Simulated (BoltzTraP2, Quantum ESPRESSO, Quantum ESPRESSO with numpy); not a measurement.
# NiO2: deformation potentials from strained cells, part 2 of 2

What does a small strain do to the gap and valleys of NiO2? The cell was relaxed beforehand at this level; its volume lies 2.4 % over that of the starting entry.

Quantum ESPRESSO 7.5; DFT PBEsol, scalar-relativistic, plane waves, PseudoDojo norm-conserving pseudopotentials.

So far. Step 2 (Ground state): At this level the gap is 0.93 eV on the k-mesh of the self-consistent run, which can miss the band edges. Step 3 (Curvature at the band edges): The refined gap is 0.889 eV, 43 meV under the value on the ground-state mesh, which misses an extremum.

## (12) Ground state of the strained cell: along z, +1 %

A stretch along z gives the potentials and stresses for that axis.

The cell differs from the one that the last finished run ended in (a 2.757 → 2.785 Å, b 2.778 → 2.785 Å, c 4.777 → 4.825 Å, γ 119.8 → 120.0°).

relax.in

```
 &control
    calculation='relax',
    prefix='x',
    outdir='./tmp',
    pseudo_dir='./pseudo',
    tprnfor=.true.,
    tstress=.true.,
    forc_conv_thr=2.0d-05,
    etot_conv_thr=1.0d-07,
    nstep=40,
 /
 &system
    ibrav=0,
    nat=3,
    ntyp=2,
    ecutwfc=98.0,
    occupations='fixed',
    nbnd=17,
 /
 &electrons
    conv_thr=1.0d-10,
    mixing_beta=0.7,
    electron_maxstep=100,
 /
 &ions
 /
ATOMIC_SPECIES
 Ni     58.6934  Ni.upf
 O      15.9990  O.upf
CELL_PARAMETERS angstrom
     2.785240992    0.000000000    0.000000000
    -1.392620497    2.412089455    0.000000000
     0.000000000    0.000000000    4.825037978
ATOMIC_POSITIONS crystal
 Ni     0.000000000   0.000000000   0.500000000
 O      0.666666667   0.333333333   0.694833100
 O      0.333333333   0.666666667   0.305166900
K_POINTS automatic
 9 9 4 0 0 0
```

Started as:

```bash
> OMP_NUM_THREADS=1 mpirun -n 4 pw.x -nk 4 -in relax.in > relax.out
```

Wall time 35 s (4 MPI ranks of Arm Neoverse V2, shared host); peak memory 0.16 GiB.

The relaxation ends 0.5 meV an atom lower, with a largest force of 7.9e-5 eV/Å.

## (13) Strained cell: along z, +1 %

bands.in

```
 &control
  verbosity = 'high'
    calculation='bands',
    prefix='x',
    outdir='./tmp',
    pseudo_dir='./pseudo',
 /
 &system
  nbnd = 21
    ibrav=0,
    nat=3,
    ntyp=2,
    ecutwfc=98.0,
    occupations='fixed',
 /
 &electrons
  diago_full_acc = .true.
  diago_thr_init = 1.0d-9
    conv_thr=1.0d-10,
    mixing_beta=0.7,
    electron_maxstep=100,
 /
 ATOMIC_SPECIES
 Ni     58.6934  Ni.upf
 O      15.9990  O.upf
CELL_PARAMETERS angstrom
     2.785240992    0.000000000    0.000000000
    -1.392620497    2.412089455    0.000000000
     0.000000000    0.000000000    4.825037978
ATOMIC_POSITIONS crystal
 Ni     0.000000000   0.000000000   0.500000000
 O      0.666666667   0.333333333   0.692911440
 O      0.333333333   0.666666667   0.307088560
K_POINTS crystal
 9
  -0.275806712  0.275806712  0.304875048 1
   0.000000000 -0.275806712  0.304875048 1
  -0.275806712  0.000000000 -0.304875048 1
   0.418813460  0.290593270  0.000000000 1
  -0.290593270 -0.290593270  0.000000000 1
  -0.290593270 -0.418813460  0.000000000 1
  -0.120380138  0.120380138  0.481811939 1
   0.000000000 -0.120380138  0.481811939 1
  -0.120380138  0.000000000 -0.481811939 1
```

Started as:

```bash
> OMP_NUM_THREADS=1 mpirun -n 4 pw.x -nk 4 -in bands.in > bands.out
```

Run time: 2 s. Hardware: 4 MPI ranks; peak memory 0.16 GiB.

From the highest filled level of the list; bands 1 to 15 are filled. Levels at the listed points:

```
     k1       k2       k3  band 13 (eV)  band 14 (eV)  band 15 (eV)  band 16 (eV)  band 17 (eV)  band 18 (eV)
-0.2758   0.2758   0.3049       -0.9613       -0.9288        -0.331        0.9057         1.964         10.66
      0  -0.2758   0.3049       -0.9613       -0.9288        -0.331        0.9057         1.964         10.66
-0.2758        0  -0.3049       -0.9613       -0.9288        -0.331        0.9057         1.964         10.66
 0.4188   0.2906        0        -1.753        -0.994       -0.5408         1.311         1.418         13.36
-0.2906  -0.2906        0        -1.753        -0.994       -0.5408         1.311         1.418         13.36
-0.2906  -0.4188        0        -1.753        -0.994       -0.5408         1.311         1.418         13.36
-0.1204   0.1204   0.4818        -1.348       -0.9532             0         1.753         2.119          9.86
      0  -0.1204   0.4818        -1.348       -0.9532             0         1.753         2.119          9.86
-0.1204        0  -0.4818        -1.348       -0.9532             0         1.753         2.119          9.86
```

## (14) Ground state of the strained cell: along z, -1 %

The same strain reversed: the difference of the two runs gives the linear term.

The cell differs from the one that the last finished run ended in (c 4.825 → 4.729 Å).

relax.in, as its differences from that of step 12:

```diff
@@ -32,3 +32,3 @@
     -1.392620497    2.412089455    0.000000000
-     0.000000000    0.000000000    4.825037978
+     0.000000000    0.000000000    4.729492672
 ATOMIC_POSITIONS crystal
```

Started as:

```bash
> OMP_NUM_THREADS=1 mpirun -n 4 pw.x -nk 4 -in relax.in > relax.out
```

Elapsed: 35 s, on 4 MPI ranks; peak memory 0.16 GiB; 2.3 min of CPU time.

The relaxation ends 0.5 meV an atom lower, with a largest force of 1.2e-4 eV/Å.

## (15) Strained cell: along z, -1 %

bands.in, as its differences from that of step 13:

```diff
@@ -28,7 +28,7 @@
     -1.392620497    2.412089455    0.000000000
-     0.000000000    0.000000000    4.825037978
+     0.000000000    0.000000000    4.729492672
 ATOMIC_POSITIONS crystal
  Ni     0.000000000   0.000000000   0.500000000
- O      0.666666667   0.333333333   0.692911440
- O      0.333333333   0.666666667   0.307088560
+ O      0.666666667   0.333333333   0.696779739
+ O      0.333333333   0.666666667   0.303220261
 K_POINTS crystal
```

Started as:

```bash
> OMP_NUM_THREADS=1 mpirun -n 4 pw.x -nk 4 -in bands.in > bands.out
```

Elapsed: 2 s, on 4 MPI ranks; peak memory 0.16 GiB; 7.5 s of CPU time.

From the highest filled level of the list; bands 1 to 15 are filled. Levels at the listed points:

```
     k1       k2       k3  band 13 (eV)  band 14 (eV)  band 15 (eV)  band 16 (eV)  band 17 (eV)  band 18 (eV)
-0.2758   0.2758   0.3049       -0.9775       -0.9446        -0.329        0.8708         1.942         10.76
      0  -0.2758   0.3049       -0.9775       -0.9446        -0.329        0.8708         1.942         10.76
-0.2758        0  -0.3049       -0.9775       -0.9446        -0.329        0.8708         1.942         10.76
 0.4188   0.2906        0        -1.771        -1.012       -0.5496         1.278         1.387         13.39
-0.2906  -0.2906        0        -1.771        -1.012       -0.5496         1.278         1.387         13.39
-0.2906  -0.4188        0        -1.771        -1.012       -0.5496         1.278         1.387         13.39
-0.1204   0.1204   0.4818        -1.371       -0.9725             0         1.737         2.103         9.983
      0  -0.1204   0.4818        -1.371       -0.9725             0         1.737         2.103         9.983
-0.1204        0  -0.4818        -1.371       -0.9725             0         1.737         2.103         9.983
```

## (16) Deformation potentials

Levels of different cells share no zero. Differences between bands need none; single edges are taken against the potential at the nuclei and a deep semicore band.

This step: DFT PBEsol, scalar-relativistic, plane waves, PseudoDojo norm-conserving pseudopotentials (Quantum ESPRESSO with numpy post-processing).

This step gave:

* modulus for uniform scaling (Voigt): 90.9 GPa
* conduction volume potential: -1.841 eV, from the deepest semicore band
* valence volume potential: -0.987 eV, from the deepest semicore band
* longitudinal constants: 319.6, 319.6, 6.2 GPa, along x, y and z of the run's Cartesian frame, ions relaxed
* effective acoustic potentials: 2.45, 0.97 eV, electrons and holes, as the scattering model takes them: the volume part, with a shear part where a uniaxial potential or b and d were obtained; below cubic symmetry the r.m.s. over the strain directions that were run, each counted once
* bulk modulus: 6.2 GPa
* volume deformation potential of the gap: -0.853 eV, dE_gap/dlnV

Central differences at +-0.01; hydro per unit volume strain; mean over a degenerate set; potential at the nuclei: smooth potential under a Gaussian of 0.2 Å, mean over atoms; neither reference gives absolute potentials. Deformation, by row:

```
strain        band           point  kx (Å⁻¹)  ky (Å⁻¹)  kz (Å⁻¹)  dE/d(strain), from the electrostatic potential at the nuclei (eV)  the same from the deepest semicore band (eV)  lowest branch less the mean (eV)  highest branch less the mean (eV)
 hydro  conduction   (0,0.28,-0.3)    -0.622     0.359     0.401                                                             -1.308                                        -1.841                                 -                                  -
 hydro  conduction        Γ-K 0.87    -1.311         0         0                                                             -0.814                                        -1.346                                 -                                  -
 hydro     valence  (0,0.12,-0.48)    -0.272     0.157     0.634                                                             -0.454                                        -0.987                                 -                                  -
    xx  conduction   (0,0.28,-0.3)    -0.622     0.359     0.401                                                             -3.061                                        -3.884                                 -                                  -
    xx  conduction   (0,0.28,-0.3)         0    -0.718     0.401                                                             -1.023                                        -1.846                                 -                                  -
    xx  conduction        Γ-K 0.87    -1.311         0         0                                                              0.228                                        -0.596                                 -                                  -
    xx  conduction        Γ-K 0.87    -0.656    -1.135         0                                                             -2.503                                        -3.326                                 -                                  -
    xx     valence  (0,0.12,-0.48)    -0.272     0.157     0.634                                                             -0.352                                        -1.175                                 -                                  -
    xx     valence  (0,0.12,-0.48)         0    -0.314     0.634                                                              0.028                                        -0.795                                 -                                  -
    zz  conduction   (0,0.28,-0.3)    -0.622     0.359     0.401                                                              0.839                                         0.886                                 -                                  -
    zz  conduction        Γ-K 0.87    -1.311         0         0                                                              0.746                                         0.794                                 -                                  -
    zz     valence  (0,0.12,-0.48)    -0.272     0.157     0.634                                                             -0.903                                        -0.856                                 -                                  -
```

One per cent more volume, by uniform scaling, moves the gap of 0.89 eV by -9 meV.

## (17) Outcome

* modulus for uniform scaling (Voigt): 90.9 GPa
* conduction volume potential: -1.841 eV, from the deepest semicore band
* valence volume potential: -0.987 eV, from the deepest semicore band
* longitudinal constants: 319.6, 319.6, 6.2 GPa, along x, y and z of the run's Cartesian frame, ions relaxed
* effective acoustic potentials: 2.45, 0.97 eV, electrons and holes, as the scattering model takes them: the volume part, with a shear part where a uniaxial potential or b and d were obtained; below cubic symmetry the r.m.s. over the strain directions that were run, each counted once
* bulk modulus: 6.2 GPa
* volume deformation potential of the gap: -0.853 eV, dE_gap/dlnV

In words: The gap changes by -0.85 eV per unit of uniform volume strain; no pressure coefficient is given, since the simple scheme used here fails for monoclinic and triclinic cells, for very soft cells and where levels near the edge can cross. Uniform shrinking of the cell opens the gap. Differences between bands need no reference. Shifts of a single edge depend on the reference, and neither one used here is absolute. The run has no spin, although the cell holds d or f elements that can carry moments.

[Launcher and loader lines and one remark on files are left out of these logs.]

[Logs are printed without paths, hosts, clocks, repeated set-up lines and the standing remarks that a program may print on its own settings, such as how far it seeks lower states.]

[Hosts, paths, dates, database ids (printed as entryN), source tags and the programs' standing remarks are cut or masked in the printed files.]
